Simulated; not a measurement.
# V_C-H in MgB2C2 (Pnnm), charge +4, part 2 of 2

How does the lattice of MgB2C2 (Pnnm) respond to V_C-H at charge +4, and which states lie at the filling edge? The model is a cell of 80 host atoms with 1 C taken out and 1 H put in.

Plane-wave PAW DFT, PBEsol; relaxation and single points of a defect supercell at fixed charge in a uniform background.

So far. Step 2 (Geometry, PBEsol): Neighbours of the added atoms: H80: B71 1.35, B45 2.10, Mg63 2.22 Å.

**3. Single point on the relaxed structure**

Level of this step: plane-wave PAW DFT, PBEsol; single point of a charged defect supercell on the structure relaxed with PBEsol.

This run also reports how far each state near the gap is spread, and the spin density at the nuclei.

The input, qp4_M1.point/input.yaml:

```yaml
crystal:
  checkpoint: "../qp4_M1.relax.run"
  host: checkpoint
total_charge: 4
basis:
  ecutwfc: 420
  xc_grid: 2
hamiltonian:
  xc: pbesol
kpoints:
  mp_grid: { grid: [1, 1, 1] }
magnetization:
  spin_polarized: true
  initial_magnetization: 1
  spin_locking: { lock_magnetization: hard }
scf:
  occupations: { method: fixed }
  max_iter: 80
output:
  forces: true
  eigenvalues: true
  charged_corrections:
    epsilon: [10.49, 6.47, 9.37]
    static_epsilon: [15.98, 10.31, 13.23]
    defect_position: [0.497092, 0.282568, 0.625]
  eigenstates: { localisation: true }
  populations: true
  efg: {}
checkpoint:
  read: "../qp4_M1.relax.run"
  write: "../qp4_M1.point.run"
  compress: false
  write_wavefunctions: false
  write_every: 100000
```

Command:

```console
$ dft run input.yaml --threads 4 --pin off --max-ram 6594MiB --backend cpu --events-out ev --progress --plain --runs-dir out
```

Numbers of over 12 decimals in the logs are rounded to 6 here.

What it wrote:

```text
[...]
crystal.checkpoint: the structure is that of <dir>, a `relax` run, at its step 10: its result, under pbesol at a charge of 4 e; 80 atoms read, 0 with a starting moment; crystal.structure_sha256 for this input is
[...]
Crystal: 80 atoms, lattice volume = 732.606 Å³
Basis set: ecut = 420 eV, 14317 PW (Γ), exchange–correlation on 120×120×150 points (8 copies of the dense FFT grid, shifted against one another)
Bands: 269, of which v1, the nominal top of the filled ones, is band 189 counted from 1 (188 counted from 0)
Symmetry: 1 space group operations
[...]
k-points: 1
[...]
Starting moments: Σ|m| = 1 μB on 80 of 80 sites; this step starts from the density that it was given
[...]
SCF iter   1: F=—  HF=-43183.719168 eV  |F-HF|=—  |Δ(HF+E_count)|=         —  Δρ=8.30e-7 (↑7.98e-7 ↓8.30e-7)  dr2=2.71e-8  dr2_m=3.95e-11  M=1.000 μB ∫|m|=1.133 μB  β_m=0.30  ethr=2.27e-11  ⟨swp⟩=3.5  Hψ=1271  notcnv=0
[...]
SCF iter   2: F=-43183.719168 eV  HF=-43183.719168 eV  |F-HF|=3.49e-10  |Δ(HF+E_count)|=  8.15e-10  Δρ=5.73e-7 (↑5.63e-7 ↓5.73e-7)  dr2=9.29e-9  dr2_m=1.10e-11  M=1.000 μB ∫|m|=1.133 μB  ethr=7.19e-12  ⟨swp⟩=2.5  Hψ=1153  notcnv=0
SCF 1 converged in 2 iterations: F = -43183.719168 eV  dr2 = 9.29e-9
[...]
SCF converged after 2 iterations
Magnetization: 1.0000 μB (189.0000 up, 188.0000 down)
Absolute magnetization: 1.1362 μB (∫|ρ↑−ρ↓|, with the PAW one-centre terms)
[...]
Per-site moments (μB) at R_I (Å): [(-0.000393044, 0.949190), (-0.000430626, 0.950545), (-0.000428699, 0.950669), [... 77 left out ...]
Free energy (F): -43183.719168 eV
[...]
Internal energy: -43183.719168 eV  (E = F + TS)
E sigma→0 (E₀):  -43183.719168 eV
Fermi energy:    7.725476 (↑ 7.725476, ↓ 7.577955) eV
[...]
--- Forces (eV/Å), atoms counted from 1 ---
  atom   1  Mg    -0.00161296     0.00041933     0.00022562
  atom   2  Mg    -0.00147585    -0.00019545    -0.00055734
  [... 39 atoms left out ...]
  atom  42  Mg     0.00127638    -0.00198716     0.00083671
  [... 1 atom left out ...]
  atom  44  Mg     0.00359537    -0.00120137     0.00240444
  atom  45  B      0.00110809     0.00213983     0.00343720
  [... 6 atoms left out ...]
  atom  52  B     -0.00781238     0.00060110     0.00409999
  [... 3 atoms left out ...]
  atom  56  C     -0.00114164    -0.00107442     0.00569492
  [... 6 atoms left out ...]
  atom  63  Mg     0.00266028    -0.00071348    -0.00242851
  [... 7 atoms left out ...]
  atom  71  B     -0.00209864     0.00113032    -0.00149454
  [... 4 atoms left out ...]
  atom  76  C      0.00115773    -0.00039465    -0.00603361
  atom  77  C      0.00036899     0.00108478    -0.00107279
  [... 2 atoms left out ...]
  atom  80  H     -0.00072966     0.00120469     0.00248558
  max |Σ_I F_I| component: 3.24e-5 eV/Å
--- PAW observables at the nuclei: V_zz in 10²¹ V/m², potentials from the cell's mean, atoms counted from 1 ---
  [... 82 lines on atoms farther from the defect left out ...]
  atom  42  Mg V_zz =    +2.216383   η = 0.0778   by run symmetry: allowed
            electrostatic potential = -1101.525897 V   contact ρ = 7762.640756 e/Å³   contact ρ_s (e/Å³): all electrons -0.015370, valence -0.015182
  [... 2 lines on atoms farther from the defect left out ...]
  atom  44  Mg V_zz =    +1.157637   η = 0.5813   by run symmetry: allowed
[...]
atom  45  B  V_zz =    -3.962015   η = 0.4986   by run symmetry: allowed
[...]
atom  52  B  V_zz =    -4.014188   η = 0.2488   by run symmetry: allowed
[...]
atom  56  C  V_zz =    +2.296193   η = 0.4238   by run symmetry: allowed
[...]
atom  63  Mg V_zz =    +1.024141   η = 0.7295   by run symmetry: allowed
[...]
atom  71  B  V_zz =    -2.756525   η = 0.8032   by run symmetry: allowed
[...]
atom  76  C  V_zz =    +2.489672   η = 0.3664   by run symmetry: allowed
[...]
atom  77  C  V_zz =    +2.627426   η = 0.1517   by run symmetry: allowed
[...]
atom  80  H  V_zz =    +0.918558   η = 0.2979   by run symmetry: allowed
[...]
F Makov-Payne    = n/a  (the rows are of the electrons' constant alone; dft place-levels tells what screens the charge)
[...]
--- Band table (eV) ---
[...]
--- Löwdin populations: 80 sites ---
  site symbol       q [e]    m [muB]
     0     Mg      8.3045    -0.0006
     1     Mg      8.3071    -0.0007
  [... 39 atoms left out ...]
    41     Mg      8.3291    -0.0007
  [... 1 atom left out ...]
    43     Mg      8.3185    -0.0007
    44      B      3.0604    -0.0013
  [... 6 atoms left out ...]
    51      B      2.9793    -0.0003
  [... 3 atoms left out ...]
    55      C      4.5580    -0.0001
  [... 6 atoms left out ...]
    62     Mg      8.3107    -0.0007
  [... 7 atoms left out ...]
    70      B      3.1845    -0.0008
  [... 4 atoms left out ...]
    75      C      4.5575    -0.0001
    76      C      4.5731    -0.0001
  [... 2 atoms left out ...]
    79      H      1.0293    -0.0000
  spilling = 0.004856 (of n_electrons = 377.000000)
```

Wall time 12 s (4 threads of Intel Xeon Platinum 8375C at 2.90GHz (Ice Lake), shared host); peak memory 1.4 GiB; 43 s of CPU time.

From eigenstates.tsv, first k-point; energies on the run's zero. The participation number counts the atoms that a state is spread over, of 80; bands count from 0.

| spin | band | energy (eV) | occupation | participation | largest share on | share |
| --- | --- | --- | --- | --- | --- | --- |
| down | 182 | 6.896 | 1.00 | 40.5 | C36 | 0.07 |
| down | 183 | 6.980 | 1.00 | 45.1 | C75 | 0.07 |
| down | 184 | 7.007 | 1.00 | 34.9 | C20 | 0.07 |
| down | 185 | 7.079 | 1.00 | 26.1 | C16 | 0.11 |
| down | 186 | 7.126 | 1.00 | 34.7 | C75 | 0.07 |
| down | 187 | 7.578 | 1.00 | 52.2 | C13 | 0.04 |
| down | 188 | 7.880 | 0.00 | 30.6 | C13 | 0.04 |
| down | 189 | 8.907 | 0.00 | 30.0 | B45 | 0.10 |
| down | 190 | 9.145 | 0.00 | 32.7 | B46 | 0.08 |
| down | 191 | 9.170 | 0.00 | 39.9 | B64 | 0.06 |
| down | 192 | 9.490 | 0.00 | 35.4 | B45 | 0.10 |
| up | 183 | 6.966 | 1.00 | 42.8 | C75 | 0.06 |
| up | 184 | 6.994 | 1.00 | 37.4 | C20 | 0.06 |
| up | 185 | 7.067 | 1.00 | 25.9 | C16 | 0.11 |
| up | 186 | 7.121 | 1.00 | 33.5 | C75 | 0.07 |
| up | 187 | 7.559 | 1.00 | 52.3 | C13 | 0.04 |
| up | 188 | 7.726 | 1.00 | 30.7 | C13 | 0.04 |
| up | 189 | 8.905 | 0.00 | 30.0 | B45 | 0.10 |
| up | 190 | 9.138 | 0.00 | 32.7 | B46 | 0.08 |
| up | 191 | 9.166 | 0.00 | 40.0 | B64 | 0.06 |
| up | 192 | 9.485 | 0.00 | 35.5 | B45 | 0.10 |
| up | 193 | 9.654 | 0.00 | 47.2 | B70 | 0.05 |

Under PBEsol at the zone centre alone, the highest filled state is spin up, spread over 31 of 80 atoms, and the lowest empty one, 0.15 eV above it, is spin down, spread over 31 of 80 atoms.

Löwdin populations of the atoms near the centre, and their excess over far atoms of the same element, which can also hold differences between inequivalent host sites (the log counts sites from 0):

```csv
atom,distance from the centre (Å),electrons,excess
H80,0.40,1.029,-
B71,1.74,3.184,0.095
B45,1.86,3.060,-0.029
B52,2.01,2.979,-0.110
Mg63,2.36,8.311,0.003
Mg44,2.37,8.319,0.011
Mg42,2.47,8.329,0.022
C76,2.70,4.557,-0.039
```

The atoms' spheres hold 0.60 of the 1 μB, none over 0.04 μB.

Contact couplings A = (2/3) μ0 ge μB gN μN ρs / (2S h), for each element's most abundant magnetic isotope:

| atom | isotope | distance from the centre (Å) | contact spin density (e/Å³) | A (MHz) |
| --- | --- | --- | --- | --- |
| B7 | 11B | 6.62 | -0.0249 | -5.3 |
| B10 | 11B | 5.54 | -0.0246 | -5.2 |
| B66 | 11B | 4.57 | -0.0239 | -5.1 |
| B30 | 11B | 5.56 | -0.0238 | -5.1 |
| B9 | 11B | 5.94 | -0.0238 | -5.1 |
| B8 | 11B | 6.56 | -0.0235 | -5.0 |
| B27 | 11B | 4.59 | -0.0230 | -4.9 |
| B69 | 11B | 3.92 | -0.0227 | -4.8 |
| B29 | 11B | 5.96 | -0.0227 | -4.8 |
| B47 | 11B | 3.63 | -0.0227 | -4.8 |

From the caveats of place-levels on the PBEsol run of this state at the zone centre alone, each cut to its opening words:

- charge +4 (1 μB): how wide its charge is, is not read beside other atoms or cores, and a band state would take no correction
- charge +4 (1 μB): its only k-point is the zone centre, where a defect's energies can be off by tenths of an eV or more
- charge +4 (1 μB): a band-filling correction moves a carrier to the host's band edge, which changes its energy by -0.382 eV
- charge +4 (1 μB): the far atoms show a dipole or second moment of the defect's charge, for which the correction takes or leaves out 0.224 eV: further moments aren't read, and [...]
- charge +4 (1 μB): its displacements don't fall off away from the defect: farther atoms stand 0.043 Å off the host's places
- charge +4 (1 μB): flagged: stability check not made

**4. Summary of results**

| Item | Value |
| --- | --- |
| charge | +4 |
| total moment | 1.00 μB, locked in the input |
| energy gained in the first finished relaxation of this state as set up | 7.22 eV, from the start as set up |
| largest displacement from the places given at the start | 0.42 Å |
| atoms nearest to the centre | H 0.40, B 1.74, B 1.86, B 2.01, Mg 2.36, Mg 2.37 Å |
| highest filled state at the first k-point | spin up, spread over 31 of 80 atoms |
| lowest empty state at the first k-point | 0.15 eV above it, spin down, spread over 31 of 80 atoms |

At charge +4 the cell relaxes by 7.22 eV from its start (a figure that depends in part on that start) in its first finished relaxation; after the last one (PBEsol) atoms stand up to 0.42 Å from the places given at the start; at the first k-point the highest filled state is spread over 31 of 80 atoms and the lowest empty one lies 0.15 eV above it. place-levels (PBEsol) holds charge +4 at 1 μB, and puts (+4/+3) at -0.07 eV (with band filling) (no change of the lowest state) above the valence top, with a gap of 1.29 eV. The energy fell by 7.221 eV from the randomly displaced start; against the sites as typed, B52 ends farthest off, by 0.42 Å, once the mean shift is taken out. Under PBEsol at the zone centre alone, the place-levels run that reads this state adds a band-filling term of -0.38 eV, which it does where it finds carriers beyond a band edge of the host. Under PBEsol the spin or a carrier reads as spread out; as far as it is, those hyperfine couplings shrink as the cell grows and aren't those of a centre alone. Keep in mind: sampling at the zone centre alone can move energies of charged and open-shell states by tenths of an eV or more in cells of this size; the images are only 8.5 Å apart; PBEsol makes the gap too small and tends to spread out bound carriers.

[Logs are printed without paths, hosts, clocks, repeated set-up lines and the standing remarks that a program may print on its own settings, such as how far it seeks lower states.]

[Hosts, paths, dates, database ids (printed as entryN), source tags and the programs' standing remarks are cut or masked in the printed files.]

[A defect's name tells the site on which it was built; relaxed atoms can leave that site.]

[For some hosts the program warned that the k-mesh of the response run may be too coarse for force constants and the static dielectric constant; such warnings are not shown here.]
